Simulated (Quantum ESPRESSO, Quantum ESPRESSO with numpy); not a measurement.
# Rb2Te: band edges, effective masses and transport, part 5 of 5

Wanted: the gap, valleys, effective masses and constant-relaxation-time transport of Rb2Te.

Quantum ESPRESSO 7.5; DFT LDA, scalar-relativistic, plane waves, GBRV ultrasoft pseudopotentials.

So far, gap on the ground-state mesh (eV): step 2 (a first look on a coarse mesh) 1.65; step 3 (relaxation) 1.81. The relaxed cell has a = 8.261 Å (conventional setting).

### 7. Curvature at the band edges

Central differences along 13 directions give the curvature at each extremum. Two step lengths are used, which the caption names.

The input, bands.in:

```
 &control
  verbosity = 'high'
    calculation='bands',
    prefix='x',
    outdir='./tmp',
    pseudo_dir='./pseudo',
 /
 &system
  nbnd = 21
    ibrav=0,
    nat=3,
    ntyp=2,
    ecutwfc=40.0,
    ecutrho=240.0,
    occupations='fixed',
 /
 &electrons
  diago_full_acc = .true.
  diago_thr_init = 1.0d-9
    conv_thr=1.0d-12,
    mixing_beta=0.7,
    electron_maxstep=100,
 /
ATOMIC_SPECIES
 Rb     85.4678  Rb.upf
 Te    127.6000  Te.upf
CELL_PARAMETERS angstrom
     0.000000000    4.130512711    4.130512711
     4.130512711    0.000000000    4.130512711
     4.130512711    4.130512711    0.000000000
ATOMIC_POSITIONS crystal
 Rb     0.250000000   0.250000000   0.250000000
 Rb     0.750000000   0.750000000   0.750000000
 Te     0.000000000   0.000000000   0.000000000
K_POINTS crystal
 159
   0.000000000  0.000000000  0.000000000 1
   0.000000000  0.005259132  0.005259132 1
   0.005259132  0.000000000  0.005259132 1
   0.005259132  0.005259132  0.000000000 1
   0.003718768  0.003718768  0.007437536 1
  -0.003718768  0.003718768  0.000000000 1
   0.003718768  0.007437536  0.003718768 1
  -0.003718768  0.000000000  0.003718768 1
      [... 151 more points cut here ...]
```

The run is started by

```console
$ OMP_NUM_THREADS=1 mpirun -n 4 pw.x -nk 4 -in bands.in > bands.out
```

Output:

```text
[banner, memory and clock lines left out]
Program PWSCF v.7.5

     Atomic positions and unit cell read from directory:
     ./tmp/x.save/

     Message from routine setup:
     using ibrav=0 with symmetry is DISCOURAGED, use correct ibrav instead

     G-vector sticks info

     bravais-lattice index     =            0
     lattice parameter (alat)  =      11.0387  a.u.
     unit-cell volume          =     951.1269 (a.u.)^3
     number of atoms/cell      =            3
     number of atomic types    =            2
     number of electrons       =        24.00
     number of Kohn-Sham states=           21
     kinetic-energy cutoff     =      40.0000  Ry
     charge density cutoff     =     240.0000  Ry
     Exchange-correlation= SLA  PZ   NOGX NOGC
                           (   1   1   0   0   0   0   0)

     celldm(1)=  11.038697  celldm(2)=   0.000000  celldm(3)=   0.000000
     celldm(4)=   0.000000  celldm(5)=   0.000000  celldm(6)=   0.000000

     crystal axes: (cart. coord. in units of alat)
               a(1) = (   0.000000   0.707107   0.707107 )
               a(2) = (   0.707107   0.000000   0.707107 )
               a(3) = (   0.707107   0.707107   0.000000 )

     reciprocal axes: (cart. coord. in units 2 pi/alat)
               b(1) = ( -0.707107  0.707107  0.707107 )
               b(2) = (  0.707107 -0.707107  0.707107 )
               b(3) = (  0.707107  0.707107 -0.707107 )

     PseudoPot. # 1 for Rb read from file:
     ./pseudo/Rb.upf
     Pseudo is Ultrasoft + core correction, Zval =  9.0
     Using radial grid of  881 points,  6 beta functions with:
                l(1) =   0
                l(2) =   0
                l(3) =   1
                l(4) =   1
                l(5) =   2
                l(6) =   2
     Q(r) pseudized with  8 coefficients,  rinner =    1.900   1.900   1.900
                                                       1.900   1.900

     PseudoPot. # 2 for Te read from file:
     ./pseudo/Te.upf
     Pseudo is Ultrasoft + core correction, Zval =  6.0
     Using radial grid of  891 points,  5 beta functions with:
                l(1) =   0
                l(2) =   0
                l(3) =   1
                l(4) =   1
                l(5) =   2
     Q(r) pseudized with  6 coefficients,  rinner =    1.800   1.800   1.800
                                                       1.800   1.800

     atomic species   valence    mass     pseudopotential
     Rb                9.00    85.46780     Rb( 1.00)
     Te                6.00   127.60000     Te( 1.00)

     48 Sym. Ops., with inversion, found

   Cartesian axes

     site n.     atom                  positions (alat units)
         1        Rb     tau(   1) = (   0.3535534   0.3535534   0.3535534  )
         2        Rb     tau(   2) = (   1.0606602   1.0606602   1.0606602  )
         3        Te     tau(   3) = (   0.0000000   0.0000000   0.0000000  )

   Crystallographic axes

     site n.     atom                  positions (cryst. coord.)
         1        Rb     tau(   1) = (  0.2500000  0.2500000  0.2500000  )
         2        Rb     tau(   2) = (  0.7500000  0.7500000  0.7500000  )
         3        Te     tau(   3) = (  0.0000000  0.0000000  0.0000000  )

     number of k points=   159
                       cart. coord. in units 2pi/alat
        k(    1) = (   0.0000000   0.0000000   0.0000000), wk =   0.0125786
        k(    2) = (   0.0074375  -0.0000000   0.0000000), wk =   0.0125786
        k(    3) = (  -0.0000000   0.0074375   0.0000000), wk =   0.0125786
        k(    4) = (   0.0000000  -0.0000000   0.0074375), wk =   0.0125786
        k(    5) = (   0.0052591   0.0052591   0.0000000), wk =   0.0125786
        k(    6) = (   0.0052591  -0.0052591   0.0000000), wk =   0.0125786
        [...]

                       cryst. coord.
        k(    1) = (   0.0000000   0.0000000   0.0000000), wk =   0.0125786
        k(    2) = (   0.0000000   0.0052591   0.0052591), wk =   0.0125786
        k(    3) = (   0.0052591   0.0000000   0.0052591), wk =   0.0125786
        k(    4) = (   0.0052591   0.0052591   0.0000000), wk =   0.0125786
        k(    5) = (   0.0037188   0.0037188   0.0074375), wk =   0.0125786
        k(    6) = (  -0.0037188   0.0037188  -0.0000000), wk =   0.0125786
        [...]

     Dense  grid:    59679 G-vectors     FFT dimensions: (  60,  60,  60)

     Smooth grid:    32647 G-vectors     FFT dimensions: (  45,  45,  45)

     Dynamical RAM for                 wfc:       1.30 MB

     Dynamical RAM for     wfc (w. buffer):       1.30 MB

     Dynamical RAM for           str. fact:       1.82 MB

     Dynamical RAM for           local pot:       0.00 MB

     Dynamical RAM for          nlocal pot:       3.04 MB

     Dynamical RAM for                qrad:       2.49 MB

     Dynamical RAM for          rho,v,vnew:       7.68 MB

     Dynamical RAM for           G-vectors:       3.66 MB

     Dynamical RAM for          h,s,v(r/c):       0.08 MB

     Dynamical RAM for          <psi|beta>:       0.02 MB

     Dynamical RAM for                 psi:       2.60 MB

     Dynamical RAM for                hpsi:       2.60 MB

     Dynamical RAM for                spsi:       2.60 MB

     Dynamical RAM for      wfcinit/wfcrot:       2.61 MB

     Dynamical RAM for           addusdens:      43.48 MB

     The potential is recalculated from file :
     ./tmp/x.save/charge-density

     negative rho (up, down):  1.261E-01 0.000E+00
     Starting wfcs are   24 randomized atomic wfcs

     Band Structure Calculation
     Davidson diagonalization with overlap

     Computing kpt #:     1  of    40 on this pool

     Computing kpt #:     2  of    40 on this pool

     Computing kpt #:     3  of    40 on this pool

     Computing kpt #:     4  of    40 on this pool

     Computing kpt #:     5  of    40 on this pool

     Computing kpt #:     6  of    40 on this pool

     Computing kpt #:     7  of    40 on this pool

     Computing kpt #:     8  of    40 on this pool

     Computing kpt #:     9  of    40 on this pool

     Computing kpt #:    10  of    40 on this pool

     Computing kpt #:    11  of    40 on this pool

     Computing kpt #:    12  of    40 on this pool

     Computing kpt #:    13  of    40 on this pool

     Computing kpt #:    14  of    40 on this pool

     Computing kpt #:    15  of    40 on this pool

     Computing kpt #:    16  of    40 on this pool

[...]
Computing kpt #:    33  of    40 on this pool

     Computing kpt #:    34  of    40 on this pool

     Computing kpt #:    35  of    40 on this pool

     Computing kpt #:    36  of    40 on this pool

     Computing kpt #:    37  of    40 on this pool

     Computing kpt #:    38  of    40 on this pool

     Computing kpt #:    39  of    40 on this pool

     Computing kpt #:    40  of    40 on this pool

     ethr =  1.00E-09,  avg # of iterations = 32.1

     End of band structure calculation

          k = 0.0000 0.0000 0.0000 (  4015 PWs)   bands (ev):

   -23.5937 -23.5345  -7.8343  -7.8343  -7.8343  -7.5850  -7.5850  -7.5850
    -6.1014   2.3213   2.3213   2.3213   4.4497   6.8348   6.8348   9.1492
     9.1492   9.1492   9.5597   9.5597   9.5597

          k = 0.0074-0.0000 0.0000 (  4015 PWs)   bands (ev):

   -23.5937 -23.5346  -7.8344  -7.8344  -7.8343  -7.5852  -7.5850  -7.5850
    -6.1013   2.3209   2.3214   2.3214   4.4506   6.8348   6.8350   9.1485
     9.1488   9.1488   9.5582   9.5600   9.5600

          k =-0.0000 0.0074 0.0000 (  4015 PWs)   bands (ev):

   -23.5937 -23.5346  -7.8344  -7.8344  -7.8343  -7.5852  -7.5850  -7.5850
    -6.1013   2.3209   2.3214   2.3214   4.4506   6.8348   6.8350   9.1485
     9.1488   9.1488   9.5582   9.5600   9.5600

          k = 0.0000-0.0000 0.0074 (  4015 PWs)   bands (ev):

   -23.5937 -23.5346  -7.8344  -7.8344  -7.8343  -7.5852  -7.5850  -7.5850
    -6.1013   2.3209   2.3214   2.3214   4.4506   6.8348   6.8350   9.1485
     9.1488   9.1488   9.5582   9.5600   9.5600

     [... levels at further points cut ...]
          k =-0.6642-0.0429-0.0429 (  4071 PWs)   bands (ev):

   -23.5728 -23.5535  -8.1395  -7.9043  -7.9031  -7.5461  -7.5451  -7.5118
    -5.7280   1.7178   2.6213   2.6368   5.4578   6.5488   7.9001   8.3474
     8.8422   8.9421   9.4005   9.4234   9.5932

     XML data file, pseudopotentials, collected wavefunctions
```

Elapsed: 37 s, on 4 MPI ranks of Arm Neoverse V2, shared host; peak memory 0.1 GiB.

Numbers from this step:

| Quantity | Value |
| --- | --- |
| gap | 1.808 eV |
| least direct gap at the extrema | 2.128 eV |

Principal masses from central differences at 0.008 and 0.03 1/Å; none where several bands meet, where no mass tensor could be fitted or where the gap at the point is too small for a parabola; 0.04 and 0.08 1/Å away from Γ, extrapolated to zero step, since the plane-wave count jumps with k. Band extrema:

| band | point | k1 | k2 | k3 | valleys in the zone | degeneracy | E - E_VBM (eV) | direct gap there (eV) | m1 (m_e) | m2 (m_e) | m3 (m_e) | DOS mass of one valley (m_e) | conductivity mass (m_e) | non-parabolicity (1/eV) |
| --- | --- | --- | --- | --- | --- | --- | --- | --- | --- | --- | --- | --- | --- | --- |
| conduction | Γ | 0 | 0 | 0 | 1 | 1 | 1.808 | 2.128 | 0.277 | 0.277 | 0.277 | 0.277 | 0.277 | - |
| conduction | X | 0 | -0.5 | -0.5 | 3 | 1 | 2.792 | 2.792 | 0.621 | 1.54 | 1.54 | 1.14 | 1.03 | - |
| valence | X | 0 | -0.5 | -0.5 | 3 | 2 | 0 | 2.792 | - | - | - | - | - | - |

Cartesian directions of the cell. Directional masses, by row:

| band | point | branch from the edge | offset from the edge (eV) | m along 100 (m_e) | m along 010 (m_e) | m along 001 (m_e) | m along 110 (m_e) | m along 101 (m_e) | m along 011 (m_e) | m along 111 (m_e) |
| --- | --- | --- | --- | --- | --- | --- | --- | --- | --- | --- |
| conduction | Γ | 1 | 0 | 0.277 | 0.277 | 0.277 | 0.277 | 0.277 | 0.277 | 0.277 |
| conduction | X | 1 | 0 | 0.621 | 1.54 | 1.54 | 0.885 | 0.885 | 1.54 | 1.03 |
| valence | X | 1 | 0 | 2.93 | 22.8 | 22.8 | 5.19 | 5.19 | 7.64 | 4.97 |
| valence | X | 2 | 0 | 2.93 | 0.832 | 0.832 | 1.3 | 1.3 | 0.897 | 1.17 |

The band alignment (eV, zero at the valence-band maximum):

|  | energy (eV) |
| --- | --- |
| conduction Γ | 1.81 |
| conduction X | 2.79 |
| valence X | 0.00 |
| valence X | 0.00 |

The refined gap is 1.808 eV, within a few meV of the value on the ground-state mesh. Spin–orbit coupling is left out, and with these heavy atoms it can move the edges and change the masses.

### 8. Boltzmann transport at constant relaxation time

The bands are interpolated by star functions and summed on a fine mesh. With rigid bands and one relaxation time τ, the Seebeck coefficient is free of τ and the conductivities scale with it.

This step: DFT LDA, scalar-relativistic, plane waves, GBRV ultrasoft pseudopotentials (Quantum ESPRESSO with numpy post-processing).

Numbers from this step:

```
hole density-of-states mass at 300 K     : 16.9 m_e, all valleys
electron density-of-states mass at 300 K : 0.279 m_e, all valleys; rough where light
gap used                                 : 1.808 eV
```

Rigid bands, constant relaxation time; rows that the mesh does not resolve are left out; x, y and z agree. Transport, by row, the first 40 of 47 rows:

| T (K) | doping (cm^-3, + holes) | mu - E_VBM (eV) | S x (uV/K) | sigma/tau x (1/(Ω m s)) | kappa_e/tau x (W/(m K s)) | S² sigma/tau x (W/(m K² s)) | R_H, B along z (cm³/C) | Lorenz number (1e-8 V²/K²) | conductivity mass (m_e) | minority/majority carriers | mean S with tau ~ 1/DOS (uV/K) |
| --- | --- | --- | --- | --- | --- | --- | --- | --- | --- | --- | --- |
| 300 | -1.00e21 | 2.774 | -15.2 | 5.73e19 | 4.41e14 | 1.33e10 | -0.00629 | 2.56 | 0.491 | 4.40e-47 | 45.8 |
| 300 | -3.00e20 | 2.317 | -20.5 | 2.30e19 | 1.67e14 | 9.68e9 | -0.0208 | 2.42 | 0.367 | 6.90e-39 | -9.8 |
| 300 | -1.00e20 | 2.068 | -40.5 | 8.74e18 | 6.21e13 | 1.43e10 | -0.0625 | 2.37 | 0.322 | 3.20e-34 | -21.1 |
| 300 | -3.00e19 | 1.925 | -85.3 | 2.81e18 | 1.85e13 | 2.04e10 | -0.208 | 2.2 | 0.301 | 2.60e-31 | -49.1 |
| 300 | -1.00e19 | 1.857 | -149.4 | 9.61e17 | 5.86e12 | 2.14e10 | -0.625 | 2.03 | 0.293 | 1.10e-29 | -111.3 |
| 300 | -3.00e18 | 1.81 | -239.8 | 2.93e17 | 1.68e12 | 1.68e10 | -2.08 | 1.91 | 0.289 | 2.30e-28 | -194.7 |
| 300 | -1.00e18 | 1.777 | -330.3 | 9.80e16 | 5.50e11 | 1.07e10 | -6.24 | 1.87 | 0.288 | 2.50e-27 | -282.4 |
| 300 | -1.00e17 | 1.715 | -526.7 | 9.82e15 | 5.45e10 | 2.73e9 | -62.4 | 1.85 | 0.287 | 2.70e-25 | -477.4 |
| 300 | 1.00e17 | 0.2525 | 1014 | 5.31e14 | 2.06e9 | 5.47e8 | 85.5 | 1.29 | 5.3 | 2.70e-25 | 1006 |
| 300 | 1.00e18 | 0.193 | 815.9 | 5.31e15 | 2.06e10 | 3.54e9 | 8.55 | 1.29 | 5.3 | 2.70e-27 | 808 |
| 300 | 3.00e18 | 0.1646 | 721.2 | 1.59e16 | 6.19e10 | 8.29e9 | 2.85 | 1.29 | 5.3 | 3.00e-28 | 713.4 |
| 300 | 1.00e19 | 0.1334 | 617.4 | 5.31e16 | 2.06e11 | 2.03e10 | 0.855 | 1.29 | 5.3 | 2.70e-29 | 609.6 |
| 300 | 3.00e19 | 0.1049 | 522.8 | 1.59e17 | 6.19e11 | 4.35e10 | 0.285 | 1.3 | 5.31 | 3.00e-30 | 515 |
| 300 | 1.00e20 | 0.0733 | 419 | 5.30e17 | 2.07e12 | 9.30e10 | 0.0857 | 1.3 | 5.32 | 2.70e-31 | 411.4 |
| 300 | 3.00e20 | 0.0436 | 324.4 | 1.58e18 | 6.27e12 | 1.66e11 | 0.0287 | 1.32 | 5.35 | 2.80e-32 | 317 |
| 300 | 1.00e21 | 0.008 | 220.8 | 5.17e18 | 2.15e13 | 2.52e11 | 0.0088 | 1.39 | 5.46 | 2.10e-33 | 214.4 |
| 600 | -1.00e21 | 2.74 | -32 | 5.60e19 | 9.00e14 | 5.73e10 | -0.00644 | 2.68 | 0.504 | 3.70e-23 | 41.8 |
| 600 | -3.00e20 | 2.312 | -40.9 | 2.28e19 | 3.23e14 | 3.83e10 | -0.0208 | 2.36 | 0.37 | 5.00e-19 | -17.5 |
| 600 | -1.00e20 | 2.059 | -79 | 8.62e18 | 1.14e14 | 5.37e10 | -0.0626 | 2.21 | 0.327 | 2.00e-16 | -43.4 |
| 600 | -3.00e19 | 1.906 | -148.3 | 2.74e18 | 3.31e13 | 6.03e10 | -0.208 | 2.01 | 0.308 | 1.30e-14 | -100.3 |
| 600 | -1.00e19 | 1.819 | -229.7 | 9.33e17 | 1.07e13 | 4.92e10 | -0.625 | 1.91 | 0.302 | 2.00e-13 | -178.4 |
| 600 | -3.00e18 | 1.746 | -328.2 | 2.82e17 | 3.15e12 | 3.04e10 | -2.08 | 1.86 | 0.3 | 2.80e-12 | -275.2 |
| 600 | -1.00e18 | 1.686 | -421.3 | 9.43e16 | 1.05e12 | 1.67e10 | -6.25 | 1.85 | 0.299 | 2.70e-11 | -367.7 |
| 600 | -1.00e17 | 1.566 | -619 | 9.44e15 | 1.04e11 | 3.62e9 | -62.5 | 1.84 | 0.299 | 2.80e-9 | -565.1 |
| 600 | 1.00e17 | 0.5466 | 1069 | 4.49e14 | 3.07e9 | 5.13e8 | 96.6 | 1.14 | 6.27 | 2.80e-9 | 1074 |
| 600 | 1.00e18 | 0.4275 | 870.2 | 4.49e15 | 3.07e10 | 3.40e9 | 9.66 | 1.14 | 6.27 | 2.80e-11 | 875.9 |
| 600 | 3.00e18 | 0.3707 | 775.6 | 1.35e16 | 9.21e10 | 8.11e9 | 3.22 | 1.14 | 6.27 | 3.10e-12 | 781.2 |
| 600 | 1.00e19 | 0.3084 | 671.8 | 4.49e16 | 3.07e11 | 2.03e10 | 0.967 | 1.14 | 6.27 | 2.80e-13 | 677.5 |
| 600 | 3.00e19 | 0.2515 | 577.1 | 1.35e17 | 9.21e11 | 4.49e10 | 0.322 | 1.14 | 6.28 | 3.10e-14 | 582.8 |
| 600 | 1.00e20 | 0.1888 | 473.4 | 4.48e17 | 3.07e12 | 1.00e11 | 0.0968 | 1.14 | 6.29 | 2.70e-15 | 479.2 |
| 600 | 3.00e20 | 0.1308 | 378.7 | 1.34e18 | 9.25e12 | 1.92e11 | 0.0324 | 1.15 | 6.31 | 3.00e-16 | 384.8 |
| 600 | 1.00e21 | 0.0643 | 274.8 | 4.40e18 | 3.11e13 | 3.32e11 | 0.0098 | 1.18 | 6.41 | 2.50e-17 | 282.1 |
| 900 | -3.00e20 | 2.301 | -61.7 | 2.25e19 | 4.66e14 | 8.55e10 | -0.0209 | 2.3 | 0.376 | 2.60e-12 | -26.5 |
| 900 | -1.00e20 | 2.043 | -112.5 | 8.43e18 | 1.58e14 | 1.07e11 | -0.0627 | 2.09 | 0.334 | 2.20e-10 | -67.2 |
| 900 | -3.00e19 | 1.874 | -193.7 | 2.66e18 | 4.62e13 | 1.00e11 | -0.209 | 1.93 | 0.317 | 6.50e-9 | -139.9 |
| 900 | -1.00e19 | 1.764 | -280.7 | 9.03e17 | 1.51e13 | 7.11e10 | -0.627 | 1.86 | 0.312 | 8.00e-8 | -224.3 |
| 900 | -3.00e18 | 1.662 | -381.5 | 2.72e17 | 4.50e12 | 3.97e10 | -2.09 | 1.84 | 0.31 | 9.90e-7 | -324.1 |
| 900 | -1.00e18 | 1.575 | -475.3 | 9.10e16 | 1.50e12 | 2.06e10 | -6.27 | 1.83 | 0.31 | 9.20e-6 | -417.7 |
| 900 | -1.00e17 | 1.395 | -673.2 | 9.12e15 | 1.52e11 | 4.13e9 | -62.6 | 1.85 | 0.309 | 9.30e-4 | -615.5 |
| 900 | 1.00e17 | 0.8537 | 1043 | 4.04e14 | 4.53e10 | 4.39e8 | 61.4 | 12.5 | 6.98 | 9.30e-4 | - |

Mean of the diagonal. Seebeck coefficient against p-type doping:

| p-type doping (cm^-3) | 300 K (μV/K) | 600 K (μV/K) | 900 K (μV/K) |
| --- | --- | --- | --- |
| 1.0e17 | 1014 | 1069 | 1043 |
| 1.0e18 | 816 | 870 | 894 |
| 3.0e18 | 721 | 776 | 800 |
| 1.0e19 | 617 | 672 | 696 |
| 3.0e19 | 523 | 577 | 602 |
| 1.0e20 | 419 | 473 | 498 |
| 3.0e20 | 324 | 379 | 403 |
| 1.0e21 | 221 | 275 | 299 |

The density of states has structure finer than the step of the table below, so its rows give means over 0.2 eV, whole bins alone (the curve runs from -1.5 to 3.3 eV). Peaks (eV: height): -0.66: 12.0, -0.22: 18.3.

The density of states by energy, zero at the valence-band maximum; means over each step:

| energy (eV) | density of states (states/eV/cell) |
| --- | --- |
| -1.2 | 0 |
| -1.0 | 0.171 |
| -0.8 | 2.79 |
| -0.6 | 6.81 |
| -0.4 | 2.59 |
| -0.2 | 12.1 |
| 0.0 | 5.57 |
| 0.2 | 0 |
| 0.4 | 0 |
| 0.6 | 0 |
| 0.8 | 0 |
| 1.0 | 0 |
| 1.2 | 0 |
| 1.4 | 0 |
| 1.6 | 0 |
| 1.8 | 0.0137 |
| 2.0 | 0.0701 |
| 2.2 | 0.114 |
| 2.4 | 0.163 |
| 2.6 | 0.216 |
| 2.8 | 0.739 |
| 3.0 | 2.50 |
| 3.2 | 2.85 |

Settings: bands on 12×12×12 points, 491 star functions (5 a point), sums on 77×77×77; no shift of the gap.

The thermal density-of-states mass of electrons, 0.28 mₑ, agrees with 0.28 mₑ from the curvature and the valley count.

### 9. Summary of results

| Item | Value |
| --- | --- |
| gap | 1.808 eV, indirect |
| valence-band maximum | X |
| conduction-band minimum | Γ |
| electron masses (mₑ) | 0.277, 0.277, 0.277 |
| hole valleys | 3 |
| hole masses along [100], from the top branch down (mₑ) | 2.93, 2.93 |
| hole masses along [111], from the top branch down (mₑ) | 4.97, 1.17 |
| Seebeck coefficient at 300 K, n-type 1e19 cm⁻³ (x, y, z) | -149, -149, -149 µV/K |
| Seebeck coefficient at 300 K, p-type 1e19 cm⁻³ (x, y, z) | 617, 617, 617 µV/K |

Rb2Te has an indirect gap of 1.81 eV at this level, from X to Γ, with conductivity masses of 0.28 mₑ (from the curvature) for electrons and 5.3 mₑ (thermal average) for holes. The conduction valley is nearly isotropic. The valence top is 2-fold degenerate, so holes have several branches whose masses depend on direction. At 1e20 cm⁻³ and 300 K the power factor over τ is larger for holes, by a factor of 6.5; equal relaxation times are assumed, which favours heavy bands. Between 1e17 and 1e18 cm⁻³ the Seebeck coefficient of holes falls by 198 µV/K, the (k/e) ln 10 = 198 µV/K a decade of a non-degenerate gas. At 300 K and 1e18 cm⁻³ the holes give a Lorenz number of 1.29e-8 V²/K², against 1.86e-8 for one parabolic band: bands that are flat along one direction or narrow against kT pull it down (1.49e-8 in two dimensions). Holes this heavy tend to trap themselves as small polarons, for which band transport fails. Semilocal functionals usually give gaps that are too small, and light masses that are too light along with them. Spin–orbit coupling is left out, which can shift and split bands of the heavier elements.

[Launcher and loader lines and one remark on files are left out of these logs.]

[Logs are printed without paths, hosts, clocks, repeated set-up lines and the standing remarks that a program may print on its own settings, such as how far it seeks lower states.]

[Hosts, paths, dates, database ids (printed as entryN), source tags and the programs' standing remarks are cut or masked in the printed files.]
